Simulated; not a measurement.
# One crystal, many levels of theory: MgIn2S4 (Fd-3m)

Wanted: a ladder of band gaps for MgIn2S4 (Fd-3m), from density functionals to G0W0.

Method: density functionals, hybrids and G0W0, plane waves, PAW.

### 1. Set-up

It takes space group Fd-3m (No. 227, cubic). Conventional cell: a = 10.687 Å, b = 10.687 Å, c = 10.687 Å, α = 90.00°, β = 90.00°, γ = 90.00°. Mg has 4 S at 2.48 Å nearest. Nearest to In lie 6 S at 2.58 Å. S has 1 Mg at 2.48 Å and 3 In at 2.58 Å nearest. Farther neighbours and most contacts between anions are not listed.

The cell and positions come from the Crystallography Open Database and are kept as given unless a step says otherwise. The default PAW set here is soft_2. Its files were made with PBE.

### 2. PBEsol on the 4×4×4 mesh

Levels along a band path and on the mesh show where this functional puts the band edges.

This step: DFT, PBEsol, plane waves, PAW.

File input.yaml:

```yaml
crystal:
  lattice:
    - [0.0, 5.3435, 5.3435]
    - [5.3435, 0.0, 5.3435]
    - [5.3435, 5.3435, 0.0]
  atoms:
    - { symbol: Mg, position: [0.0, 0.0, 0.0] }
    - { symbol: Mg, position: [0.25, 0.25, 0.25] }
    - { symbol: In, position: [0.625, 0.625, 0.625] }
    - { symbol: In, position: [0.125, 0.625, 0.625] }
    - { symbol: In, position: [0.625, 0.625, 0.125] }
    - { symbol: In, position: [0.625, 0.125, 0.625] }
    - { symbol: S, position: [0.384, 0.384, 0.384] }
    - { symbol: S, position: [0.402, 0.866, 0.866] }
    - { symbol: S, position: [0.384, 0.384, 0.848] }
    - { symbol: S, position: [0.866, 0.402, 0.866] }
    - { symbol: S, position: [0.848, 0.384, 0.384] }
    - { symbol: S, position: [0.866, 0.866, 0.866] }
    - { symbol: S, position: [0.384, 0.848, 0.384] }
    - { symbol: S, position: [0.866, 0.866, 0.402] }
kpoints:
  mp_grid: { grid: [4, 4, 4] }
  band_path:
    path:
      - [[0.0, 0.0, 0.0], [0.5, 0.0, 0.5], [0.625, 0.25, 0.625]]
      - [[0.375, 0.375, 0.75], [0.0, 0.0, 0.0], [0.5, 0.5, 0.5], [0.5, 0.25, 0.75], [0.5, 0.0, 0.5]]
    npoints: 10
hamiltonian:
  xc: pbesol
scf:
  occupations: { method: fermi_dirac, width: 0.02 }
  n_extra_bands: 8
output:
  eigenvalues: true
  write_density: true
  write_potential: true
  elf: true
  volumetric_format: npy
```

Launch:

```sh
$ dft run input.yaml --threads 3 --pin off --max-ram 64512MiB --backend cuda --events-out ev --progress --plain --runs-dir out --devices 1 --max-vram 24GiB  # rebuilt from the run's record
```

Numbers of over 12 decimals in the logs are rounded to 6 here.

Log:

```text
scf.n_extra_bands = 8 over 60 filled bands (N_el = 120.0): the run solves 68 bands
GPUs: using 1 of 1 available (devices: 1).
Engine: dft, x86_64-unknown-linux-gnu
Pseudopotentials: kind: paw
Pseudopotential: Mg, paw, valence charge 10, recommended cutoff 420 eV (normal), Mg.paw
Pseudopotential: In, paw, valence charge 13, recommended cutoff 420 eV (normal), In.paw
Pseudopotential: S, paw, valence charge 6, recommended cutoff 420 eV (normal), S.paw
Functional definition: PBEsol
  exchange = pbesol_x
  correlation = pbesol_c
device memory: the entry about to start is reckoned to put 5.9 GiB on a device that reports 65.3 GiB free (of which the cap on the GPU budget leaves the run 24.0 GiB)
GPU FFT provider: cuFFT
GPU libraries: cuBLAS 13.8.2, cuFFT 12.4.0, cuSOLVER 12.3.4
Crystal: 14 atoms, lattice volume = 305.146 Å³
Basis set: ecut = 420 eV, 5961 PW (Γ)
Bands: 68, of which v1, the nominal top of the filled ones, is band 60 counted from 1 (59 counted from 0)
Symmetry: 48 space group operations
Space group: Fd-3m (ITA 227), of the structure as read, at distance tolerance 6.7e-5 Å
k-points: 8 of 64
Non-local potential: Mg, projectors of the file, l = 0: 3, l = 1: 2, l = 2: 1
Non-local potential: In, projectors of the file, l = 0: 2, l = 1: 2, l = 2: 2, l = 3: 2
Non-local potential: S, projectors of the file, l = 0: 2, l = 1: 2, l = 2: 2
PAW form: soft (Blöchl's): semilocal exchange-correlation on the pseudo side does not see the compensation charge
PAW frozen core: Mg, regenerated for the run's functional, and the local potential with it (the file was generated under x = pbe(κ = 0.804, μ = 0.219515), c = pbe(β = 0.066725))
PAW frozen core: In, regenerated for the run's functional, and the local potential with it (the file was generated under x = pbe(κ = 0.804, μ = 0.219515), c = pbe(β = 0.066725))
PAW frozen core: S, regenerated for the run's functional, and the local potential with it (the file was generated under x = pbe(κ = 0.804, μ = 0.219515), c = pbe(β = 0.066725))
PAW one-centre angular grid: Mg, 110 points (default); XC on 64 Gauss nodes
PAW one-centre angular grid: In, 590 points (default); XC on 64 Gauss nodes
PAW one-centre angular grid: S, 110 points (default); XC on 64 Gauss nodes
Initial density: superposition of atomic densities (neutral atoms: chi_scale 0, normalization atom), corrected by the library's trained network
Initial wavefunctions: pseudopotential atomic-orbital guess
GPU buffer pool allocated for 157464 grid points (all kernels)
GPU transforms: local potential and band sums: pruned to the plane-wave sphere, on 50×54×54
Functional: x = pbesol(κ = 0.804, μ = 0.123457), c = pbesol(β = 0.046)
SCF iter   1: F=—  HF=-33016.681208 eV  |F-HF|=—  |Δ(HF+E_count)|=         —  Δρ=4.98e-3  dr2=1.01e-1  ethr=1.77e-3  ⟨swp⟩=9.4  Hψ=2473  notcnv=0
preconditioner: auto → Resta (q_TF=auto, 2.335 Å⁻¹)  ε∞=4.2  [insulator: Δε(μ)=1.777 eV  Ē_g=12.047 eV  σ=0.020 eV  W_gap=1.00  n_scr=58 (ndim 8)  ℏωp=21.7 eV  f_vac=0.027  D(μ)=0.00/eV (n_scr^D=0)  ε∞_Penn≈4.2]
SCF iter   2: F=—  HF=-33016.653348 eV  |F-HF|=—  |Δ(HF+E_count)|=   2.79e-2  Δρ=2.06e-3  dr2=1.71e-2  ethr=8.45e-5  ⟨swp⟩=2.1  Hψ=861  notcnv=0  defer=32
SCF iter   3: F=—  HF=-33016.649154 eV  |F-HF|=—  |Δ(HF+E_count)|=   4.19e-3  Δρ=4.21e-4  dr2=4.71e-4  ethr=1.43e-5  ⟨swp⟩=2.4  Hψ=858  notcnv=0  defer=32
SCF iter   4: F=—  HF=-33016.649417 eV  |F-HF|=—  |Δ(HF+E_count)|=   2.64e-4  Δρ=8.67e-5  dr2=4.45e-5  ethr=3.93e-7  ⟨swp⟩=2.8  Hψ=919  notcnv=0  defer=32
SCF iter   5: F=—  HF=-33016.649611 eV  |F-HF|=—  |Δ(HF+E_count)|=   1.94e-4  Δρ=2.94e-5  dr2=3.49e-6  ethr=3.71e-8  ⟨swp⟩=2.4  Hψ=912  notcnv=0  defer=32
SCF iter   6: F=—  HF=-33016.649615 eV  |F-HF|=—  |Δ(HF+E_count)|=   4.18e-6  Δρ=6.58e-6  dr2=1.98e-7  ethr=2.91e-9  ⟨swp⟩=2.0  Hψ=768  notcnv=0  defer=32
SCF iter   7: F=-33016.649615 eV  HF=-33016.649615 eV  |F-HF|=1.75e-8  |Δ(HF+E_count)|=   2.16e-7  Δρ=1.90e-6  dr2=1.79e-8  ethr=8.33e-11  ⟨swp⟩=8.6  Hψ=1576  notcnv=0
SCF 1 converged in 7 iterations: F = -33016.649615 eV  dr2 = 1.79e-8
[...]
device memory: the entry about to start is reckoned to put 11.5 GiB on a device that reports 65.3 GiB free (of which the cap on the GPU budget leaves the run 24.0 GiB)
NSCF: frozen V_eff on 62 k-points, pencils in batches of 32, up to order 300
SCF converged after 7 iterations
Free energy (F): -33016.649615 eV
Harris-Foulkes:  -33016.649615 eV  (|F-HF|=1.75e-8)
Internal energy: -33016.649615 eV  (E = F + TS)
E sigma→0 (E₀):  -33016.649615 eV
Fermi energy:    7.050355 eV
--- Per-component energies (eV) ---
  E_band       = -890.207793
  E_kinetic    = 1992.409635
  E_local      = -9800.231872  (includes V_loc(G=0)·N_el)
  E_nonlocal   = 1903.608919
  E_hartree    = 3757.672238
  E_xc         = -1680.740038
  E_vxc        = -1174.597923  (∫ρ·V_xc dr)
  E_paw        = -21586.941412  (= ΣΔE_a)
  E_vpaw       = -1326.741962  (= ΣTr[D̂ρ^β])
  E_aug_tail   = 0.000110  (compensation charges beyond the density's cutoff)
  E_ewald      = -7603.984125
  E_core_change = 1.556929  (= ΣΔE_core)
  E_smearing   = -0.000000  (= −TS)
  E_closure    = -0.000000  (closes the sum)
  Σ components = -33016.649615   (vs F -33016.649615, Δ=0.00e0)
--- Band table (eV; the first three rows and the last of 8) ---
  k-point 0: bands = [... 56 lower, 5.9242, 6.1260, 6.1260, 6.1260, 7.9649, 7.9649, 7.9649, 8.1522, ... 4 higher]
  k-point 1: bands = [... 56 lower, 5.7188, 5.9500, 6.0437, 6.0437, 8.4719, 8.5263, 8.5263, 9.0659, ... 4 higher]
  k-point 2: bands = [... 56 lower, 5.6782, 5.7563, 6.0492, 6.0492, 9.2521, 9.2521, 9.3926, 9.4574, ... 4 higher]
  k-point 7: bands = [... 56 lower, 5.4264, 5.4264, 5.8308, 5.8308, 9.7825, 9.7825, 9.8408, 9.8408, ... 4 higher]
```

It took 4.7 s on 1 × NVIDIA H100 80GB HBM3 (shared by 3 runs) with 3 threads of AMD EPYC 7R13 (Zen 3), shared host; peak memory 1.1 GiB.

Reading the cycles: dr2 is the Hartree energy of the density residual (eV), the measure of convergence; HF is the Harris–Foulkes estimate of the energy, which meets the free energy F at convergence.

This step gave:

```yaml
filled_bands: 60
gap: 1.839 eV
valence_top_at: Γ
conduction_bottom_at: Γ
least_direct_gap: 1.839 eV
```

Over mesh and path the gap is 1.839 eV, direct, at k = Γ.

### 3. PBEsol+SOC on the 4×4×4 mesh

This run has two-component orbitals with spin-orbit coupling.

This step: DFT, PBEsol with spin-orbit coupling, plane waves, PAW.

input.yaml, the sections that differ from step 2:

```yaml
kpoints:
  mp_grid: { grid: [4, 4, 4] }
  band_path:
    path:
      - [0.0, 0.0, 0.0]
      - [0.5, 0.0, 0.5]
      - [0.625, 0.25, 0.625]
      - [0.375, 0.375, 0.75]
      - [0.5, 0.5, 0.5]
      - [0.5, 0.25, 0.75]
    npoints: 1
scf:
  occupations: { method: fixed }
  n_extra_bands: 16
magnetization:
  noncollinear: true
  spin_orbit: true
output:
  eigenvalues: true
# crystal, hamiltonian: as in step 2
```

Log:

```text
[...]
GPUs: using 1 of 1 available (devices: 1).
[...]
non-collinear run that drives no moment, with spin-orbit: no starting moment large enough to seed its density (crystal.atoms[].spin), no starting occupations that ask for one, no magnetisation constraint and no magnetic field, so the semilocal B_xc is pinned to zero
[...]
GPU FFT provider: cuFFT
GPU libraries: cuBLAS 13.8.2, cuFFT 12.4.0, cuSOLVER 12.3.4
Crystal: 14 atoms, lattice volume = 305.146 Å³
Basis set: ecut = 420 eV, 5961 PW (Γ)
Bands: 136, of which v1, the nominal top of the filled ones, is band 120 counted from 1 (119 counted from 0)
Symmetry: 48 space group operations + 48 with time reversal
[...]
k-points: 8 of 64
Projection manifold: j_resolved (fully-relativistic pseudo-atomic orbitals)
[...]
GPU buffer pool allocated for 157464 grid points (all kernels)
[...]
site 9: m = (+0.0000, +0.0000, +0.0000) μB, |m| = 0.0000 μB  (R = 1.02 Å)
  site 10: m = (+0.0000, +0.0000, +0.0000) μB, |m| = 0.0000 μB  (R = 1.02 Å)
  site 11: m = (+0.0000, +0.0000, +0.0000) μB, |m| = 0.0000 μB  (R = 1.02 Å)
  site 12: m = (+0.0000, +0.0000, +0.0000) μB, |m| = 0.0000 μB  (R = 1.02 Å)
  site 13: m = (+0.0000, +0.0000, +0.0000) μB, |m| = 0.0000 μB  (R = 1.02 Å)
Free energy (F): -33024.265384 eV
[...]
Internal energy: -33024.265384 eV  (E = F + TS)
E sigma→0 (E₀):  -33024.265384 eV
Fermi energy:    6.138655 eV
[...]
--- Band table (eV; the first three rows and the last of 8) ---
  k-point 0: bands = [... 116 lower, 6.1387, 6.1387, 6.1387, 6.1387, 7.9589, 7.9589, 7.9698, 7.9698, ... 12 higher]
  k-point 1: bands = [... 116 lower, 6.0259, 6.0259, 6.0622, 6.0622, 8.4719, 8.4719, 8.5239, 8.5239, ... 12 higher]
  k-point 2: bands = [... 116 lower, 6.0296, 6.0296, 6.0689, 6.0689, 9.2494, 9.2494, 9.2584, 9.2584, ... 12 higher]
  k-point 7: bands = [... 116 lower, 5.8303, 5.8303, 5.8315, 5.8315, 9.7773, 9.7773, 9.7879, 9.7879, ... 12 higher]
[key lines of the parts left out:]
SCF converged after 8 iterations
Magnetization: |M| = 0.0000 μB,  M = (+0.0000, +0.0000, +0.0000) μB
```

Wall time 5.7 s (1 × NVIDIA H100 80GB HBM3 (shared by 3 runs) with 3 threads); peak memory 1.2 GiB; 9.3 s of CPU time.

This step gave:

```yaml
gap: 1.820 eV
valence_top_at: Γ
conduction_bottom_at: Γ
least_direct_gap: 1.820 eV
```

Over mesh and listed points the gap is 1.820 eV, direct, at k = Γ. PBEsol+SOC against PBEsol: 1.820 − 1.839 = −0.019 eV, with the same mesh, set of files (read in its fully relativistic form for the spin-orbit run) and cutoff, and both edges at the same k points. The spin-orbit run sees mesh and listed points alone, so its gap is an upper bound: the coupling can move an edge off these points, and the change over the zone, its sign included where it is small, is not known.

### 4. HSE06 on the 2×2×2 mesh

HSE06 mixes in a quarter of exact exchange at short range.

This step: DFT, HSE06, plane waves, PAW.

input.yaml, as its differences from that of step 3:

```diff
@@ -21,3 +21,3 @@
 kpoints:
-  mp_grid: { grid: [4, 4, 4] }
+  mp_grid: { grid: [2, 2, 2] }
   band_path:
@@ -32,9 +32,6 @@
 hamiltonian:
-  xc: pbesol
+  xc: hse06
 scf:
   occupations: { method: fixed }
-  n_extra_bands: 16
-magnetization:
-  noncollinear: true
-  spin_orbit: true
+  n_extra_bands: 8
 output:
```

Log:

```text
[...]
GPUs: using 1 of 1 available (devices: 1).
[...]
davidson cushion auto → on  (no smearing: the cushion is to keep the highest requested band from converging to the state above it; pin scf.eigensolver.cushion to override)
[...]
GPU FFT provider: cuFFT
GPU libraries: cuBLAS 13.8.2, cuFFT 12.4.0, cuSOLVER 12.3.4
Crystal: 14 atoms, lattice volume = 305.146 Å³
Basis set: ecut = 420 eV, 5961 PW (Γ)
[...]
Free energy (F): -33488.080682 eV
Frozen-core exchange: fock
[...]
Internal energy: -33488.080682 eV  (E = F + TS)
E sigma→0 (E₀):  -33488.080682 eV
Fermi energy:    5.581498 eV
[...]
--- Band table (eV) ---
  k-point 0: bands = [... 56 lower, 5.3630, 5.5815, 5.5815, 5.5815, 8.4750, 8.4750, 8.4750, 8.7870, ... 4 higher]
  k-point 1: bands = [... 56 lower, 5.0998, 5.1954, 5.5050, 5.5050, 9.8442, 9.8442, 9.9987, 10.0627, ... 4 higher]
  k-point 2: bands = [... 56 lower, 5.1237, 5.1237, 5.4481, 5.4481, 10.2092, 10.2092, 10.4542, 10.4542, ... 4 higher]
```

Elapsed: 24 s, on 1 × NVIDIA H100 80GB HBM3 (shared by 3 runs) with 3 threads; peak memory 1.4 GiB.

This step gave:

```yaml
gap: 2.894 eV
valence_top_at: Γ
conduction_bottom_at: Γ
least_direct_gap: 2.894 eV
exact_exchange_fraction: 0.25
```

Over mesh and listed points the gap is 2.894 eV, direct, at k = Γ. HSE06 against PBEsol: 2.894 − 1.839 = +1.055 eV. The runs also differ in mesh (4×4×4 and 2×2×2), so how much of this comes from the functional alone is not known.

### 5. G0W0@PBEsol, 2×2×2 mesh, 3600 empty bands, screening to 300 eV, hard PAW files

G0W0 replaces the xc potential by a self-energy built once from the orbitals of the start. Levels are corrected in the window of bands that the input names, at points of the mesh.

This step: G0W0 on PBEsol, plane waves, PAW.

input.yaml, as its differences from that of step 4:

```diff
@@ -22,17 +22,12 @@
   mp_grid: { grid: [2, 2, 2] }
-  band_path:
-    path:
-      - [0.0, 0.0, 0.0]
-      - [0.5, 0.0, 0.5]
-      - [0.625, 0.25, 0.625]
-      - [0.375, 0.375, 0.75]
-      - [0.5, 0.5, 0.5]
-      - [0.5, 0.25, 0.75]
-    npoints: 1
 hamiltonian:
-  xc: hse06
+  xc: pbesol
+  pseudopotentials: { kind: paw, source: dft }
 scf:
   occupations: { method: fixed }
-  n_extra_bands: 8
-output:
-  eigenvalues: true
+gw:
+  n_empty_bands: 3600
+  ecut_chi: 300
+  qp_bands: [v2, c2]
+  qp_kpoints: band_edges
+  screening: { model: contour_deformation }
```

Log:

```text
GPUs: using 1 of 1 available (devices: 1).
[...]
GPU FFT provider: cuFFT
GPU libraries: cuBLAS 13.8.2, cuFFT 12.4.0, cuSOLVER 12.3.4
Crystal: 14 atoms, lattice volume = 305.146 Å³
Basis set: ecut = 710 eV, 13323 PW (Γ)
Bands: 92, of which v1, the nominal top of the filled ones, is band 76 counted from 1 (75 counted from 0)
Symmetry: 48 space group operations
[...]
k-points: 3 of 8
[...]
1    77      9.9545    -9.6098    -4.2371   -14.1104  0.7801    10.2189    10.2181  root
     1    78      9.9545    -9.6098    -4.2371   -14.1104  0.7801    10.2189    10.2181  root
     2    75      6.7076   -18.6960     1.9291   -15.8975  0.7486     5.8244     5.8383  root
     2    76      6.7076   -18.6960     1.9291   -15.8975  0.7486     5.8244     5.8383  root
     2    77     10.2861    -9.9262    -4.3518   -14.5486  0.7773    10.5574    10.5567  root
     2    78     10.2861    -9.9262    -4.3518   -14.5486  0.7773    10.5574    10.5567  root
[key lines of the parts left out:]
SCF converged after 9 iterations
Free energy (F): -46493.353962 eV
Fermi energy:    6.841746 eV
```

Elapsed: 79 s, on 1 × NVIDIA H100 80GB HBM3 (shared by 3 runs) with 3 threads; peak memory 9.8 GiB.

This step gave:

| Quantity | Value |
| --- | --- |
| bands summed | 3676 |
| RPA ε∞ on this mesh (eigenvalues) | 7.486, 7.486, 7.486 |
| plane waves in the screening matrix | 3647 |
| G0W0 gap over the corrected points | 2.874 eV |
| k of the valence top | 0, 0, 0 |
| k of the conduction bottom | 0, 0, 0 |
| starting gap on the mesh | 1.821 eV |
| Z at the valence top | 0.7490 |
| Z at the conduction bottom | 0.7923 |
| least direct G0W0 gap over the corrected points | 2.874 eV |

Over all 3 irreducible mesh points the G0W0 gap is 2.874 eV, direct, at k = Γ. The PBEsol gap of this run on the mesh is 1.821 eV. The two states that bound the G0W0 gap lie that far apart at the start, so the correction of the gap is 2.874 − 1.821 = +1.053 eV.

(Part 1 of 2 ends here.)

[Paths, hosts, dates, memory and timing lines, banners, echoed tables and standing remarks are left out of the program output.]

[Logs are printed without paths, hosts, clocks, repeated set-up lines and the standing remarks that a program may print on its own settings, such as how far it seeks lower states.]

[Runs of the session that timed out or met a known fault of the program may be left out.]

[Cells called generated may have been cut or substituted from an entry of the Crystallography Open Database or the Materials Project.]

[Hosts, paths, dates, database ids (printed as entryN), source tags and the programs' standing remarks are cut or masked in the printed files.]

[Where an RPA ε∞ is given, it is that of the G0W0 mesh and is not shown converged in it. Names of k-points follow the symmetry that the program found, which can be lower than the space group named. Band edges on a path are those of the sampled points; other points can move an edge, and change direct to indirect where valleys lie close.]

[Hybrid gaps are those of their k-mesh and are not shown converged in it.]
